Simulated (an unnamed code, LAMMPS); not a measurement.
## Ca2+ triflate in propylene carbonate and dimethoxyethane and ethylene carbonate at 300 K (124 atoms): a reference run and its variants

Density of this cell: 1.26 g/cm³. The cell holds 124 atoms: 32 C, 27 O, 56 H, 2 S, 6 F and 1 Ca. Its edges and angles: a = 11.275 Å, b = 11.275 Å, c = 11.275 Å, α = 90.0°, β = 90.0°, γ = 90.0°. 3 propylene carbonate, 3 dimethoxyethane, 2 ethylene carbonate, 1 Ca2+, 2 triflate placed at random, at 1.26 g/cm³; overlaps pushed apart, then 10 ps at 550 K with divalent ions of Li, Roberts, Chakravorty and Merz (J. Chem. Theory Comput. 9, 2733 (2013)); MMFF94 bonds, angles, torsions, charges and radii (Halgren, J. Comput. Chem. 17, 490 (1996)) in harmonic and 12-6 forms; charges of ions scaled by 0.8. Snapshot after 30 ps at 300 K and fixed volume.

Geometry: as in the input.

Reference run: Kohn-Sham DFT, PBE+D3(BJ), PAW (set soft_2), plane waves (unnamed code), cutoff 420 eV, Γ point, fermi-dirac smearing of 0.025 eV.

- r.m.s. force component: 1.032 eV/Å
- pressure: 2.668 GPa
- gap (highest filled to lowest empty level): 4.073 eV
- SCF cycles: 11
- time: 18 s on 4 threads of Arm Neoverse V2, shared host

Variants, in no order:
A. cutoff 350 eV
B. functional LDA (no dispersion)
C. dispersion D3(BJ)+ATM
D. charge +1 (spin polarised)

**Question.** Rank the variants by how far their forces lie from the reference's, least first.

C, A, D, B.

| variant | Δ force, r.m.s. (meV/Å) | share of r.m.s. force (%) |
| --- | --- | --- |
| C. dispersion D3(BJ)+ATM | 0.751 | 0.0728 |
| A. cutoff 350 eV | 27.1 | 2.62 |
| D. charge +1 (spin polarised) | 77.6 | 7.52 |
| B. functional LDA (no dispersion) | 330 | 32.0 |

[Hosts, paths, dates, database ids (printed as entryN), source tags and the programs' standing remarks are cut or masked in the printed files.]

[The MMFF94 radii named for the starting cell were scaled by 0.96; in molecules described by MMFF94, hydrogen bound to N, O or S took a small fixed 12-6 site in their place.]
